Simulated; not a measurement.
# Quasiparticle gap of HfNCl (layers cut from the bulk crystal), part 2 of 2

Wanted: the gap of HfNCl (layers cut from the bulk crystal) with a many-body correction, and the time that it takes.

PBE, then G0W0 on it, plane waves, PAW. Known limits of the many-body steps: finite bands, screening cutoff and k mesh; no spin-orbit coupling in G0W0; screening cutoff under 40 eV in some runs; crude mesh.

So far. Step 3 (Bands along the symmetry lines): Over mesh and path the gap is 2.369 eV, from k = (0.050, 0.000, 0.000) to k = (0.333, 0.333, 0.000). The least direct gap found is 2.539 eV, at k = (0.333, 0.333, 0.000).

In doubt: masses and optical values from hybrid runs of this build are listed as unsure (in some of the runs), which bears on the screening that GW takes from such a start.

### Step 4. The quasiparticle correction

G0W0 replaces the xc potential by a self-energy built once from the orbitals of the start. Levels are corrected in the window of bands that the input names, at points of the mesh.

This step: G0W0 on PBE, plane waves, PAW; PAW set soft_1.

Contents of input.yaml:

```yaml
crystal:
  lattice:
    - [3.5745666342, 0.0, 0.0]
    - [-1.7872833171, 3.0956655128, 0.0]
    - [0.0, 0.0, 35.7]
  atoms:
    - { symbol: Cl, position: [0.6085988833, 0.3914011167, 0.4126051116] }
    - { symbol: Hf, position: [0.9419322167, 0.0580677833, 0.4633982481] }
    - { symbol: "N", position: [0.27526555, 0.72473445, 0.4759285467] }
    - { symbol: "N", position: [0.9419322167, 0.0580677833, 0.5240714533] }
    - { symbol: Hf, position: [0.27526555, 0.72473445, 0.5366017519] }
    - { symbol: Cl, position: [0.6085988833, 0.3914011167, 0.5873948884] }
  periodic: [true, true, false]
kpoints:
  mp_grid: { grid: [6, 6, 1] }
hamiltonian:
  xc: pbe
  pseudopotentials: { kind: paw, paw: { folder: soft_1 } }
scf:
  occupations: { method: fixed }
  convergence: { dr2_threshold: 1.0e-10 }
gw:
  n_empty_bands: 470
  ecut_chi: 65.0
  qp_bands: [v2, c2]
  qp_kpoints: band_edges
  screening: { model: contour_deformation }
```

Launch:

```
dft run input.yaml --threads 4 --pin off --max-ram 17510MiB --backend cpu --events-out ev --progress --plain --runs-dir out
```

Numbers of over 12 decimals in the logs are rounded to 6 here.

The log of the run:

```text
[...]
Crystal: 6 atoms, lattice volume = 395.044 Å³
Basis set: ecut = 420 eV, 7613 PW (Γ)
Bands: 46, of which v1, the nominal top of the filled ones, is band 38 counted from 1 (37 counted from 0)
Symmetry: 12 space group operations
[...]
k-points: 7 of 36
[...]
SCF iter   1: F=—  HF=-34389.671018 eV  |F-HF|=—  |Δ(HF+E_count)|=         —  Δρ=7.15e-2  dr2=2.80e1  ethr=3.10e-3  ⟨swp⟩=6.7  Hψ=1547  notcnv=0  defer=41
[...]
SCF iter  13: F=-34382.333239 eV  HF=-34382.333239 eV  |F-HF|=4.51e-10  |Δ(HF+E_count)|=  1.75e-10  Δρ=8.33e-8  dr2=3.73e-11  ethr=1.00e-12  ⟨swp⟩=21.9  Hψ=1979  notcnv=0
SCF 1 converged in 13 iterations: F = -34382.333239 eV  dr2 = 3.73e-11
[...]
G₀W₀ screening: q 1/7
[... further progress lines ...]
SCF converged after 13 iterations
Free energy (F): -34382.333239 eV
[...]
Internal energy: -34382.333239 eV  (E = F + TS)
E sigma→0 (E₀):  -34382.333239 eV
Fermi energy:    -6.706746 eV
[...]
--- Band table (eV; the first three rows and the last of 7) ---
  k-point 0: bands = [... 34 lower, -7.9932, -7.9464, -7.9464, -6.7067, -3.1974, -3.1974, -2.7174, -2.0833, ... 4 higher]
  k-point 1: bands = [... 34 lower, -8.3624, -8.3298, -7.9856, -6.8453, -3.0338, -3.0186, -2.4751, -1.8679, ... 4 higher]
  k-point 2: bands = [... 34 lower, -8.6345, -8.1818, -7.8216, -7.2130, -2.6826, -2.6551, -2.0884, -1.4986, ... 4 higher]
  k-point 6: bands = [... 34 lower, -8.8953, -7.9924, -7.9924, -6.8752, -4.3359, -3.1445, -1.3778, -1.3778, ... 4 higher]
  ° read free of the cell's end (the report's vacuum.weakly_bound_levels)
--- G₀W₀: contour deformation, 6 samples at zero and on the imaginary axis and 2 off it, 36 q-points, 470 empty bands' worth ---
  eigenvalues of the whole cell's RPA ε∞ on this k-mesh (on a slab, of 1 + 4πα/V) = 1.1923, 2.1666, 2.1666; static W/v taken at q = 0 is 0.612994
  bands read: the sum over 508 bands ends inside a degenerate multiplet in 1 slot, whose members it reads at an even weight; the widest, k=0: bands 508 to 509 (counted from 1) at 1/2 each
  gw.qp_kpoints: band_edges: 7 of 7 stored k-points solved, in 1 pass; an edge of the gap read off the rows below is read off those points alone
    ik  band        ε_KS         Σx   Σc(E_QP)       V_xc       Z   E_QP_lin       E_QP  E_QP is
     0    37     -7.9464   -21.7507     2.9991   -17.7788  0.7754    -8.9340    -8.9193  root
     0    38     -6.7067   -20.9110     2.6498   -17.9002  0.7762    -7.0694    -7.0678  root
     0    39     -3.1974   -11.0325    -4.4868   -16.6016  0.7983    -2.0983    -2.1152  root
     0    40     -3.1974   -11.0325    -4.4868   -16.6016  0.7983    -2.0983    -2.1152  root
     1    37     -7.9856   -21.6161     2.9985   -17.7479  0.7734    -8.8670    -8.8552  root
     1    38     -6.8453   -21.1940     2.6967   -18.0697  0.7752    -7.2752    -7.2729  root
     1    39     -3.0338   -11.0316    -4.1883   -16.2944  0.7996    -1.9435    -1.9594  root
     1    40     -3.0186   -11.4412    -4.4268   -16.9658  0.7962    -1.9032    -1.9210  root
     2    37     -7.8216   -21.9172     3.0854   -18.3495  0.7680    -8.3073    -8.3039  root
     2    38     -7.2130   -21.4142     2.9034   -18.0484  0.7716    -7.6783    -7.6754  root
     2    39     -2.6826   -11.2100    -4.0913   -16.4165  0.7944    -1.5490    -1.5674  root
     2    40     -2.6551   -11.8560    -4.4625   -17.4543  0.7915    -1.4987    -1.5194  root
     3    37     -7.3477   -22.4486     3.1235   -19.0272  0.7688    -7.6468    -7.6457  root
     3    38     -7.2298   -21.8065     3.0619   -18.3267  0.7695    -7.6501    -7.6477  root
     3    39     -3.1255   -10.5978    -3.9919   -15.6231  0.7993    -2.0778    -2.0921  root
     3    40     -2.3892   -11.9453    -4.6530   -17.7561  0.7859    -1.2071    -1.2315  root
     4    37     -8.1033   -21.4146     3.1000   -17.7813  0.7659    -8.6412    -8.6367  root
     4    38     -7.1314   -21.4015     2.8392   -18.0904  0.7727    -7.6063    -7.6033  root
     4    39     -3.0188   -11.4857    -4.2293   -16.8146  0.7962    -1.9019    -1.9193  root
     4    40     -2.5132   -11.7470    -4.2182   -17.1100  0.7915    -1.3480    -1.3684  root
     5    37     -7.5467   -21.6457     3.0542   -18.1383  0.7681    -8.0029    -7.9999  root
     5    38     -7.1452   -22.2400     3.0836   -18.8207  0.7707    -7.4823    -7.4809  root
     5    39     -3.6700   -11.4343    -3.8243   -16.3091  0.8007    -2.6058    -2.6194  root
     5    40     -2.5662   -11.3758    -4.3307   -16.7937  0.7933    -1.4600    -1.4791  root
     6    37     -7.9924   -21.6172     3.1828   -17.9081  0.7634    -8.5231    -8.5186  root
     6    38     -6.8752   -22.3422     3.0980   -18.9495  0.7730    -7.1709    -7.1698  root
     6    39     -4.3359   -11.7482    -3.5112   -16.2631  0.8048    -3.3214    -3.3323  root
     6    40     -3.1445   -11.1111    -4.2444   -16.3975  0.7998    -2.0869    -2.1025  root
```

Wall time 3.4 min (4 threads of Arm Neoverse V2, shared host); peak memory 3.3 GiB.

Numbers from this step:

* bands summed: 508
* plane waves in the screening matrix: 497
* q-points in the mesh: 36
* G0W0 gap over the corrected points: 3.735 eV
* k of the valence top: 0, 0, 0
* k of the conduction bottom: 0.3333, 0.3333, 0
* starting gap on the mesh: 2.371 eV
* Z at the valence top: 0.7762
* Z at the conduction bottom: 0.8048
* least direct G0W0 gap over the corrected points: 3.838 eV

Over all 7 irreducible mesh points the G0W0 gap is 3.735 eV, from k = Γ to k = (0.333, 0.333, 0.000). The PBE gap of this run on the mesh is 2.371 eV. The two states that bound the G0W0 gap lie that far apart at the start, so the correction of the gap is 3.735 − 2.371 = +1.364 eV.

Labels follow the order of the start: v1 is the top filled band, c1 the lowest empty one; levels that stay degenerate share a row, the window can cut a multiplet, doubted levels are not marked in this list, bands outside the window were not corrected, and the list may be a part of the corrected levels. The levels before and after the correction (eV, zero at the valence-band top of each column):

|  | conduction bottom | valence top |
| --- | --- | --- |
| Kohn-Sham | 2.37 | 0.00 |
| G0W0 | 3.74 | 0.00 |

|  | level | occupation | energy (eV) |
| --- | --- | --- | --- |
| Kohn-Sham | Γ v2 | 2 | -1.240 |
| Kohn-Sham | Γ v1 | 2 | 0.000 |
| Kohn-Sham | Γ c1-c2 | 0 | 3.509 |
| Kohn-Sham | (0.333 0.333 0) v2 | 2 | -1.286 |
| Kohn-Sham | (0.333 0.333 0) v1 | 2 | -0.169 |
| Kohn-Sham | (0.333 0.333 0) c1 | 0 | 2.371 |
| Kohn-Sham | (0.333 0.333 0) c2 | 0 | 3.562 |
| G0W0 | Γ v2 | 2 | -1.851 |
| G0W0 | Γ v1 | 2 | 0.000 |
| G0W0 | Γ c1-c2 | 0 | 4.953 |
| G0W0 | (0.333 0.333 0) v2 | 2 | -1.451 |
| G0W0 | (0.333 0.333 0) v1 | 2 | -0.102 |
| G0W0 | (0.333 0.333 0) c1 | 0 | 3.735 |
| G0W0 | (0.333 0.333 0) c2 | 0 | 4.965 |

The parts of the quasiparticle energy for the two states that bound the G0W0 gap, in eV on the run's own scale (QP = start + Σx + Σc − Vxc, with Σc at the quasiparticle energy):

| edge | k | band | start | Σx | Σc | Vxc | Z | QP |
| --- | --- | --- | --- | --- | --- | --- | --- | --- |
| valence top | Γ | 38 | −6.707 | −20.911 | 2.650 | −17.900 | 0.776 | −7.068 |
| conduction bottom | (0.333, 0.333, 0.000) | 39 | −4.336 | −11.748 | −3.511 | −16.263 | 0.805 | −3.332 |

### Step 5. Spin-orbit coupling

This run has two-component orbitals with spin-orbit coupling.

This step: DFT, PBE with spin-orbit coupling, plane waves, PAW; PAW set soft_1.

Edit input.yaml of step 4 so:

```diff
@@ -14,14 +14,22 @@
 kpoints:
-  mp_grid: { grid: [6, 6, 1] }
+  mp_grid: { grid: [9, 9, 1] }
+  band_path:
+    path:
+      - [0, 0, 0]
+      - [0.5, 0, 0]
+      - [0.3333333333333, 0.3333333333333, 0]
+      - [0, 0, 0]
+    npoints: 10
 hamiltonian:
   xc: pbe
-  pseudopotentials: { kind: paw, paw: { folder: soft_1 } }
+  pseudopotentials: { kind: paw_fr, paw: { folder: soft_1 } }
 scf:
   occupations: { method: fixed }
-  convergence: { dr2_threshold: 1.0e-10 }
-gw:
-  n_empty_bands: 470
-  ecut_chi: 65.0
-  qp_bands: [v2, c2]
-  qp_kpoints: band_edges
-  screening: { model: contour_deformation }
+  n_extra_bands: 12
+magnetization:
+  noncollinear: true
+  spin_orbit: true
+output:
+  eigenvalues: true
+  forces: true
+  stress: true
```

The log of the run:

```text
[...]
non-collinear run that drives no moment, with spin-orbit: no starting moment large enough to seed its density (crystal.atoms[].spin), no starting occupations that ask for one, no magnetisation constraint and no magnetic field, so the semilocal B_xc is pinned to zero
Crystal: 6 atoms, lattice volume = 395.044 Å³
Basis set: ecut = 420 eV, 7613 PW (Γ), exchange–correlation on 48×48×480 points (8 copies of the dense FFT grid, shifted against one another)
Bands: 88, of which v1, the nominal top of the filled ones, is band 76 counted from 1 (75 counted from 0)
Symmetry: 12 space group operations + 12 with time reversal
[...]
k-points: 12 of 81
Projection manifold: j_resolved (fully-relativistic pseudo-atomic orbitals)
[...]
SCF iter   1: F=—  HF=-34426.932591 eV  |F-HF|=—  |Δ(HF+E_count)|=         —  Δρ=7.13e-2  dr2=2.79e1  dr2_m=0.00e0 (ungated)  ethr=3.10e-3  |M|=0.00e0 ∫|m|=0.00e0 μB  |m|>n=0.0e0 m-floor=0.0e0 τ_xc=0.0e0  β_m=0.30  ⟨swp⟩=7.2  Hψ=3025  notcnv=0  defer=92
[...]
spin=Noncollinear: Resta preconditioning applied to the charge; magnetization (m_x, m_y, m_z) channels mix plain (no charge-response kernel on spin).
SCF iter   2: F=—  HF=-34420.039035 eV  |F-HF|=—  |Δ(HF+E_count)|=    6.89e0  Δρ=2.08e-2  dr2=2.00e0  dr2_m=0.00e0 (ungated)  ethr=3.10e-3  |M|=0.00e0 ∫|m|=0.00e0 μB  |m|>n=0.0e0 m-floor=0.0e0 τ_xc=0.0e0  β_m=0.34  ⟨swp⟩=4.2  Hψ=1266  notcnv=0  defer=96
[...]
SCF iter  10: F=-34419.621802 eV  HF=-34419.621802 eV  |F-HF|=1.44e-8  |Δ(HF+E_count)|=   1.19e-7  Δρ=2.88e-6  dr2=3.37e-8  dr2_m=0.00e0 (ungated)  ethr=1.32e-10  |M|=0.00e0 ∫|m|=0.00e0 μB  |m|>n=0.0e0 m-floor=0.0e0 τ_xc=0.0e0  ⟨swp⟩=25.2  Hψ=5066  notcnv=0
SCF 1 converged in 10 iterations: F = -34419.621802 eV  dr2 = 3.37e-8
[...]
SCF converged after 10 iterations
Magnetization: |M| = 0.0000 μB,  M = (+0.0000, +0.0000, +0.0000) μB
Absolute magnetization: 0.0000 μB (∫|m|)
  site 0: m = (+0.0000, +0.0000, +0.0000) μB, |m| = 0.0000 μB  (R = 1.13 Å)
  site 1: m = (+0.0000, +0.0000, +0.0000) μB, |m| = 0.0000 μB  (R = 0.87 Å)
  site 2: m = (+0.0000, +0.0000, +0.0000) μB, |m| = 0.0000 μB  (R = 0.87 Å)
  site 3: m = (+0.0000, +0.0000, +0.0000) μB, |m| = 0.0000 μB  (R = 0.87 Å)
  site 4: m = (+0.0000, +0.0000, +0.0000) μB, |m| = 0.0000 μB  (R = 0.87 Å)
  site 5: m = (+0.0000, +0.0000, +0.0000) μB, |m| = 0.0000 μB  (R = 1.13 Å)
Free energy (F): -34419.621802 eV
[...]
Internal energy: -34419.621802 eV  (E = F + TS)
E sigma→0 (E₀):  -34419.621802 eV
Fermi energy:    -6.701656 eV
[...]
--- Forces (eV/Å), atoms counted from 1 ---
  atom   1  Cl     0.00000000    -0.00000000    -0.09142043
  atom   2  Hf     0.00000000    -0.00000000    -0.05326184
  atom   3  N     -0.00000000     0.00000000    -0.02967585
  atom   4  N      0.00000000    -0.00000000     0.02967585
  atom   5  Hf     0.00000000     0.00000000     0.05326184
  atom   6  Cl     0.00000000     0.00000000     0.09142043
  max |Σ_I F_I| component: 2.78e-17 eV/Å
--- 2D stress c σ (N/m, compression-positive) ---
        1.911891       0.000000       0.000000
        0.000000       1.911891       0.000000
        0.000000       0.000000       0.000000
  P = ½ c Tr σ = 1.9119 N/m
--- Band table (eV; the first three rows and the last of 12) ---
  k-point 0: bands = [... 72 lower, -7.8781, -7.8781, -6.7017, -6.7017, -3.2502, -3.2502, -3.1451, -3.1451, ... 8 higher]
  k-point 1: bands = [... 72 lower, -7.9433, -7.9433, -6.7374, -6.7374, -3.1469, -3.1469, -3.0703, -3.0703, ... 8 higher]
  k-point 2: bands = [... 72 lower, -8.0025, -8.0025, -6.9863, -6.9863, -2.9264, -2.9264, -2.9110, -2.9110, ... 8 higher]
  k-point 11: bands = [... 72 lower, -7.9749, -7.9749, -6.8659, -6.8659, -4.3466, -4.3466, -3.1146, -3.1146, ... 8 higher]
```

Wall time 78 s (4 threads); peak memory 2.3 GiB; 5.1 min of CPU time.

Numbers from this step:

- filled bands: 76
- gap: 2.354 eV
- valence top at: k = (0.050, 0.000, 0.000)
- conduction bottom at: K
- least direct gap: 2.519 eV
- cell height: 35.7 Å
- thickness between outer atoms: 6.240 Å
- ionisation potential (top face): 6.700 eV
- electron affinity (top face): 4.347 eV

Over mesh and path the gap is 2.354 eV, from k = (0.050, 0.000, 0.000) to k = (0.333, 0.333, 0.000). The least direct gap found is 2.519 eV, at k = (0.333, 0.333, 0.000). PBE+SOC against PBE: 2.354 − 2.369 = −0.015 eV. The runs also differ in mesh (6×6×1 and 9×9×1), so how much of this comes from spin-orbit coupling alone is not known.

### Step 6. Side by side

Each gap is the least one over the points named; times are wall times on shared hosts, not benchmarks. A G0W0 time includes the run's own self-consistent start. Rows marked * are further runs, not shown as steps, whose inputs differ from the G0W0 step on the same start in the columns given; solver thresholds can differ too.

| level | mesh | files, cutoff | bands summed, screening | points | gap (eV) | valence top | conduction bottom | least direct gap (eV) | time |
| --- | --- | --- | --- | --- | --- | --- | --- | --- | --- |
| PBE | 6×6×1 | soft_1 PAW, 420 eV | - | mesh and path | 2.369 | (0.050, 0.000, 0.000) | (0.333, 0.333, 0.000) | 2.539 | 5.5 s |
| PBE+SOC | 9×9×1 | soft_1 PAW, 420 eV | - | mesh and path | 2.354 | (0.050, 0.000, 0.000) | (0.333, 0.333, 0.000) | 2.519 | 78 s |
| G0W0@PBE* | 6×6×1 | soft_1 PAW, 420 eV | 115, 19.5 eV | all 7 irreducible mesh points | 3.993 | Γ | (0.333, 0.333, 0.000) | 4.112 | 29 s |
| G0W0@PBE* | 6×6×1 | soft_1 PAW, 420 eV | 256, 39 eV | all 7 irreducible mesh points | 3.748 | Γ | (0.333, 0.333, 0.000) | 3.829 | 62 s |
| G0W0@PBE | 6×6×1 | soft_1 PAW, 420 eV | 508, 65 eV | all 7 irreducible mesh points | 3.735 | Γ | (0.333, 0.333, 0.000) | 3.838 | 3.4 min |
| G0W0@PBE* | 6×6×1 | soft_1 PAW, 420 eV | 901, 97.5 eV | all 7 irreducible mesh points | 3.800 | Γ | (0.333, 0.333, 0.000) | 3.917 | 15 min |
| G0W0@PBE* | 9×9×1 | soft_1 PAW, 420 eV | 256, 39 eV | 11 of 12 irreducible mesh points | 3.761 | Γ | (0.333, 0.333, 0.000) | 3.837 | 4.5 min |
| G0W0@PBE* | 3×3×1 | soft_1 PAW, 420 eV | 256, 39 eV | all 3 irreducible mesh points | 3.626 | Γ | (0.333, 0.333, 0.000) | 3.763 | 13 s |

### Step 7. What came out

```yaml
pbe_gap_over_mesh_and_path: 2.369 eV, from k = (0.050, 0.000, 0.000) to k = (0.333, 0.333, 0.000)
g0w0_pbe_gap_over_all_7_irreducible_mesh_points: 3.735 eV, from k = Γ to k = (0.333, 0.333, 0.000)
pbe_soc_gap_over_mesh_and_path: 2.354 eV
gw_settings: 6×6×1 mesh, 470 empty bands, screening to 65 eV, PAW set soft_1 files
known_limits: finite bands, screening cutoff and k mesh; no spin-orbit coupling in G0W0; screening cutoff under 40 eV in some runs; crude mesh
```

In words: Over all 7 irreducible mesh points the G0W0 gap is 3.735 eV, from k = Γ to k = (0.333, 0.333, 0.000). The PBE gap of this run on the mesh is 2.371 eV. The two states that bound the G0W0 gap lie that far apart at the start, so the correction of the gap is 3.735 − 2.371 = +1.364 eV. The valence state moves by −7.068 − (−6.707) = −0.361 eV and the conduction state by −3.332 − (−4.336) = +1.004 eV, on the run's own scale; with 115 bands the edge states move by −0.134 and +1.488 eV, so the split between the edges depends on the bands and cutoff. Over mesh and path, PBE puts the valence top at k = (0.050, 0.000, 0.000), where no G0W0 correction was computed. The G0W0 gap over the whole zone is therefore not known from this run; at its settings it can only be equal to or under the 3.735 eV found, and no correction is carried over from another point. For the start itself the gap is 2.369 eV over mesh and path and 2.371 eV on the mesh of the G0W0 run. From 115 bands and 19.5 eV to 901 bands and 97.5 eV the gap moves by 3.800 − 3.993 = −0.193 eV (rung by rung 3.993, 3.748, 3.735, 3.800 eV); bands and screening cutoff rise together, so their parts are not told apart. The gap turns back along the series (3.993, 3.748, 3.735, 3.800 eV), so no line is drawn and the limit is not known. With the 9×9×1 mesh in place of the 6×6×1 mesh and all else as in the G0W0@PBE row with 256 bands, the gap differs by 3.761 − 3.748 = +0.013 eV, and that of the start by 2.371 − 2.371 = +0.000 eV. With the 3×3×1 mesh in place of the 6×6×1 mesh and all else as in the G0W0@PBE row with 256 bands, the gap differs by 3.626 − 3.748 = −0.122 eV, and that of the start by 2.381 − 2.371 = +0.010 eV. G0W0 on other starts in this series, not shown as steps and not all at these settings: 4.190 eV on HSE06 (6×6×1, soft_1 PAW, 256 bands, 39 eV). PBE+SOC against PBE: 2.354 − 2.369 = −0.015 eV. The runs also differ in mesh (6×6×1 and 9×9×1), so how much of this comes from spin-orbit coupling alone is not known. What spin-orbit coupling does to the G0W0 levels was not computed, so no sum with the G0W0 gap is formed. The G0W0 runs are scalar-relativistic. G0W0 is shown with one set of atomic data (soft_1 PAW), so the error from the files is not known here. A screening cutoff under 40 eV is crude: G0W0@PBE with 115 bands at 19.5 eV and G0W0@PBE with 256 bands at 39 eV. The 3×3×1 mesh is crude for this cell: the images of its supercell lie only 11 Å apart.

[Paths, hosts, dates, memory and timing lines, banners, echoed tables and standing remarks are left out of the program output.]

[Logs are printed without paths, hosts, clocks, repeated set-up lines and the standing remarks that a program may print on its own settings, such as how far it seeks lower states.]

[Runs of the session that timed out or met a known fault of the program may be left out.]

[Cells called generated may have been cut or substituted from an entry of the Crystallography Open Database or the Materials Project.]

[Hosts, paths, dates, database ids (printed as entryN), source tags and the programs' standing remarks are cut or masked in the printed files.]
